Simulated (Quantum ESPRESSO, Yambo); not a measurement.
# Quasiparticle gap of WSe2 (P6_3/mmc) in Yambo, part 3 of 3

How does a plane-wave GW calculation on WSe2 (P6_3/mmc) run from the first input to the gap?

Quantum ESPRESSO 7.5 and Yambo 5.3.0; PBE and many-body steps on it, plane waves. Known limits of the many-body steps: not at the basis limit; no spin-orbit coupling; coarse k mesh.

So far. Step 3 (Bands along the symmetry lines): The gap is 0.979 eV, as in the run before at this level. Step 4 (Empty states on the mesh, 3×3×1 mesh, 159 bands): On this mesh the gap is 1.330 eV. The earlier step found 0.979 eV, so this mesh misses an edge.

The database entry behind the starting cell differs from later determinations by our own check (a about 0.2 % long), so it need not match the best structure at ambient conditions.

### Step 6. Screening and self-energy, 3×3×1 mesh, 159 bands, screening to 95.2 eV

Now the one-shot GW correction: screening in the RPA, then the self-energy of the levels asked for.

This step: G0W0 on PBE, plane waves, norm-conserving pseudopotentials.

gw1.in reads:

```
HF_and_locXC
gw0
dyson
ppa
em1d
rim_cut
RandQpts= 1000000
RandGvec= 1 RL
EXXRLvcs= 104 Ry
VXCRLvcs= 416 Ry
Chimod= "HARTREE"
% BndsRnXp
 1 | 159 |
%
NGsBlkXp= 7 Ry
% LongDrXp
 1 | 1 | 1 |
%
% GbndRnge
 1 | 159 |
%
DysSolver= "n"
ExtendOut
PPAPntXp= 27.21138 eV
% QPkrange
 1 | 1 | 61 | 64 |
 3 | 3 | 61 | 64 |
%
```

Started as:

```console
$ OMP_NUM_THREADS=2 mpirun -n 4 yambo -F gw1.in -J gw1 -C gw1 > gw1.log
```

The program printed:

```text
 Yambo, version 5.3.0

 [02] CORE Variables Setup
 =========================

  [... cell, symmetries and grids as in the set-up ...]

  [02.05] Energies & Occupations
  ==============================

  [X] === General ===
  [X] Electronic Temperature                        :  0.000000  0.000000 [eV K]
  [X] Bosonic    Temperature                        :  0.000000  0.000000 [eV K]
  [X] Finite Temperature mode                       : no
  [X] El. density                                   :  0.10199E+25 [cm-3]
  [X] Fermi Level                                   :  13.97297 [eV]

  [X] === Gaps and Widths ===
  [X] Conduction Band Min                           :  1.330363 [eV]
  [X] Valence Band Max                              :  0.000000 [eV]
  [X] Filled Bands                                  :   62
  [X] Empty Bands                                   :   63  159
  [X] Direct Gap                                    :  1.523861 [eV]
  [X] Direct Gap localized at k                     :  3
  [X] Indirect Gap                                  :  1.330363 [eV]
  [X] Indirect Gap between kpts                     :  1  3
  [X] Last valence band width                       :  1.440996 [eV]
  [X] 1st conduction band width                     :  1.310568 [eV]

 [03] Transferred momenta grid and indexing
 ==========================================

 IBZ Q-points                                      :  3
 BZ  Q-points                                      :   9

 K/Q-points units:
 rlu = crystal or reduced units; cc = cartesian coordinates; iku = interal k-units

 Q [1]          [rlu]:  0.000000  0.000000  0.000000
 Q [2]          [rlu]: -0.24284E-17  0.33333       0.0000
 Q [3]          [rlu]:  0.333333  0.333333  0.000000

 [04] Coloumb potential Random Integration (RIM)
 ===============================================

  [04.01] RIM initialization
  ==========================

  * Diagonal components only detected *

  8 x (sBL volume)        :  0.268737 [a.u.]
  sBZ random points       :  1000000
  Points outside the sBZ  :   7993074
  RL volume               :  0.302330 [a.u.]
  Integrated volume       :  0.302592 [a.u.]

  [04.02] RIM integrals
  =====================

  Gamma point sphere radius             :  0.117056 [a.u.]
  Points outside the sphere             :   799766
  [Int_sBZ(q=0) 1/q^2]*(Vol_sBZ)^(-1/3) =:  7.607998
                                 should be <:  7.795600

  Summary of Coulomb integrals for non-metallic bands |Q|[au] RIM/Bare

  Q [1] 0.100000E-4 0.975935 * Q [2] 0.388985 1.109779
  Q [3] 0.673742 1.036777

 [05] Dipoles
 ============

  [05.01] Setup: observables and procedures
  =========================================

  [WARNING] [x,Vnl] slows the Dipoles computation. To neglect it rename the ns.kb_pp file

 [06] Dynamic Dielectric Matrix (PPA)
 ====================================

 [WR./gw1//ndb.pp]---------------------------------------------------------------
  Brillouin Zone Q/K grids (IBZ/BZ)                :   3   9   3   9
  RL vectors                                       :  17593 [WF]
  Coulomb cutoff potential                         : none
  Electronic Temperature                           :  0.000000 [K]
  Bosonic    Temperature                           :  0.000000 [K]
  PPA    diel. fun.  energies                      : Perdew, Burke & Ernzerhof(X)+Perdew, Burke & Ernzerhof(C)
  wavefunctions                                    : Perdew, Burke & Ernzerhof(X)+Perdew, Burke & Ernzerhof(C)
  Global Gauge                                     : length
  X matrix size                                    :  279
  X band range                                     :    1  159
  X e/h energy range                               : -1.000000 -1.000000 [eV]
  X Time ordering                                  : R
  X Hxc Kernel                                     : HARTREE
  X Drude frequency                                :  0.000000  0.000000
  X poles                                          :  100.0000 [o/o]
  RL vectors in the sum                            :  17593
  [r,Vnl] included                                 : yes
  Field direction                                  :  0.577350E-5  0.577350E-5  0.577350E-5
  BZ energy Double Grid                            : no
  BZ energy DbGd points                            : 0
  BZ Q point size factor                           : -1.000000
  X Optical Averaged directions                    : none

 [07] Local Exchange-Correlation + Non-Local Fock
 ================================================

 [VXC] Plane waves :  117381
 [EXS] Plane waves :  14629

 QP @ state[ 1 ] K range:  1  1
 QP @ state[ 1 ] b range:   61   64
 QP @ state[ 2 ] K range:  3  3
 QP @ state[ 2 ] b range:   61   64

 [xc] Functional : Perdew, Burke & Ernzerhof(X)+Perdew, Burke & Ernzerhof(C)
 [xc] LIBXC used to calculate xc functional
  PP Number of Atomic Species                      :  2
  NLCC RL compoments                               :  117381
  PP Number of Atomic Species                      :  2
  NLCC RL compoments                               :  117381

 [xc] E_xc :  -116.4341 [Ha]
      E_xc :  -232.8683 [Ry]

  Local XC kind (lXC) : Perdew, Burke & Ernzerhof(X)+Perdew, Burke & Ernzerhof(C)
  Non-Local XC kind (nlXC) : Hartree-Fock

  Corrections @ K [1] :  [eV]
 <61|nlXC|61> = -17.02101 -0.78908E-17 <61|lXC|61> = -14.82634  0.26691E-23
 <62|nlXC|62> = -16.29342  0.42396E-17 <62|lXC|62> = -16.04556  0.37763E-15
 <63|nlXC|63> = -11.36847  0.37895E-17 <63|lXC|63> = -15.99427 -0.47204E-16
 <64|nlXC|64> = -11.36982 -0.16035E-17 <64|lXC|64> = -15.99426  0.18882E-15

  Corrections @ K [3] :  [eV]
 <61|nlXC|61> = -15.69451  0.53442E-17 <61|lXC|61> = -14.95297 -0.11948E-21
 <62|nlXC|62> = -16.21962 -0.76931E-17 <62|lXC|62> = -15.59419  0.51112E-24
 <63|nlXC|63> = -11.27433  0.79115E-18 <63|lXC|63> = -16.26037  0.18882E-15
 <64|nlXC|64> = -11.27426  0.33859E-17 <64|lXC|64> = -16.26036 -0.75527E-15

  [07.01] Hartree-Fock occupations report
  =======================================

  [Hartree-Fock] === General ===
  [Hartree-Fock] Electronic Temperature             :  0.000000  0.000000 [eV K]
  [Hartree-Fock] Bosonic    Temperature             :  0.000000  0.000000 [eV K]
  [Hartree-Fock] Finite Temperature mode            : no
  [Hartree-Fock] El. density                        :  0.10199E+25 [cm-3]
  [Hartree-Fock] Fermi Level                        :  13.97297 [eV]

  [Hartree-Fock] === Gaps and Widths ===
  [Hartree-Fock] Conduction Band Min                :  1.555582 [eV]
  [Hartree-Fock] Valence Band Max                   : -0.247852 [eV]
  [Hartree-Fock] Filled Bands                       :   62
  [Hartree-Fock] Empty Bands                        :   63  159
  [Hartree-Fock] Direct Gap                         :  2.996577 [eV]
  [Hartree-Fock] Direct Gap localized at k          :  2
  [Hartree-Fock] Indirect Gap                       :  1.803433 [eV]
  [Hartree-Fock] Indirect Gap between kpts          :  1  2
  [Hartree-Fock] Last valence band width            :  1.193144 [eV]
  [Hartree-Fock] 1st conduction band width          :  5.711151 [eV]

 [08] Dyson equation: Newton solver
 ==================================

  [08.01] G0W0 (W PPA)
  ====================

  [  GW  ] Bands range     :    1  159
  [GW/PPA] G damping       :  0.100000 [eV]

  QP @ state[ 1 ] K range:  1  1
  QP @ state[ 1 ] b range:   61   64
  QP @ state[ 2 ] K range:  3  3
  QP @ state[ 2 ] b range:   61   64

   Sc/G bands                                       :    1  159
   Sc/G damping                                     :  0.100000 ev
   Sc bands terminator                              : no
   Sx RL components                                 :  14629

   QP @ state[ 1 ] K range                          :  1  1
   QP @ state[ 1 ] b range                          :   61   64
   QP @ state[ 2 ] K range                          :  3  3
   QP @ state[ 2 ] b range                          :   61   64
   GF energies kind                                 : Perdew, Burke & Ernzerhof(X)+Perdew, Burke & Ernzerhof(C)
   GF WF`s kind                                     : Perdew, Burke & Ernzerhof(X)+Perdew, Burke & Ernzerhof(C)
   Xs energies kind                                 : Perdew, Burke & Ernzerhof(X)+Perdew, Burke & Ernzerhof(C)
   Xs WF`s kind                                     : Perdew, Burke & Ernzerhof(X)+Perdew, Burke & Ernzerhof(C)

 [11] Game Over & Game summary
```

Numbers from this step:

- G0W0 gap on the points computed: 1.887 eV
- starting gap on the mesh: 1.330 eV
- k of the valence top: 0, 0, 0
- k of the conduction bottom: 0.3333, 0.3333, 0
- least direct G0W0 gap on the computed points: 2.136 eV
- Z at the valence top: 0.7934
- Z at the conduction bottom: 0.7873

The gap on the mesh goes from 1.33 eV to 1.89 eV, a correction of +0.56 eV. The start differs from the 0.98 eV found before because the two sample other k points.

Limits: finite bands, cutoff and mesh; no spin-orbit coupling; coarse k mesh. v1 is the top filled band, c1 the lowest empty one. The levels before and after the correction (eV, zero at the valence-band top of each column):

```
           conduction bottom  valence top
Kohn-Sham               1.33         0.00
     G0W0               1.89         0.00
```

```csv
,level,energy (eV)
Kohn-Sham,Γ v2,-1.070
Kohn-Sham,Γ v1,0.000
Kohn-Sham,Γ c1-c2,2.641
Kohn-Sham,(0.333 0.333 0) v2,-0.439
Kohn-Sham,(0.333 0.333 0) v1,-0.193
Kohn-Sham,(0.333 0.333 0) c1-c2,1.330
G0W0,Γ v2,-1.541
G0W0,Γ v1,0.000
G0W0,Γ c1-c2,3.133
G0W0,(0.333 0.333 0) v2,-0.573
G0W0,(0.333 0.333 0) v1,-0.249
G0W0,(0.333 0.333 0) c1-c2,1.887
```

### Step 7. Where the time went

Times are wall times on the hardware named with each run, good to a factor of about two.

```csv
step,time,memory (GiB)
ground state,70 s,1.8
bands along the symmetry lines,94 s,1.5
empty states on the mesh,20 s,1.1
```

### Step 8. Results

```json
{"PBE gap": "0.98 eV, indirect", "G0W0 gap on the mesh": "1.89 eV", "G0W0 gap over the zone (rigid shift)": "1.54 eV", "GW settings": "3×3×1 mesh, 159 bands, screening to 95.2 eV, Godby-Needs plasmon pole", "known limits": "not at the basis limit; no spin-orbit coupling; coarse k mesh"}
```

**Reading.** G0W0 moves the gap on the mesh from 1.33 eV to 1.89 eV (+0.56 eV), with Z of 0.79 and 0.79 at the edges. The mesh misses the band edges by 0.35 eV in all; a rigid shift gives 1.54 eV for the zone. Only 2 of the mesh's irreducible points were corrected, so a valley elsewhere could overtake. Bands and cutoff are finite, so the gap is not at the basis limit. The miss can reach some tenths of an eV and take either sign; the mesh is an error of its own. In the G0W0 run levels were corrected at 2 k points alone, so a gap called «on the mesh» is the least over those, and an edge elsewhere would be missed. A denser mesh or path gives a starting gap of 0.98 eV: the GW mesh misses a band edge, so its gaps are not the fundamental one. The 3×3×1 mesh is coarse for this cell, which bears on the long-range parts of exchange and screening. The many-body steps are scalar-relativistic: spin-orbit coupling is not in them.

[Paths, hosts, dates, memory and timing lines, banners, echoed tables and standing remarks are left out of the program output.]

[Logs are printed without paths, hosts, clocks, repeated set-up lines and the standing remarks that a program may print on its own settings, such as how far it seeks lower states.]

[Runs of the session that timed out or met a known fault of the program may be left out.]

[Hosts, paths, dates, database ids (printed as entryN), source tags and the programs' standing remarks are cut or masked in the printed files.]
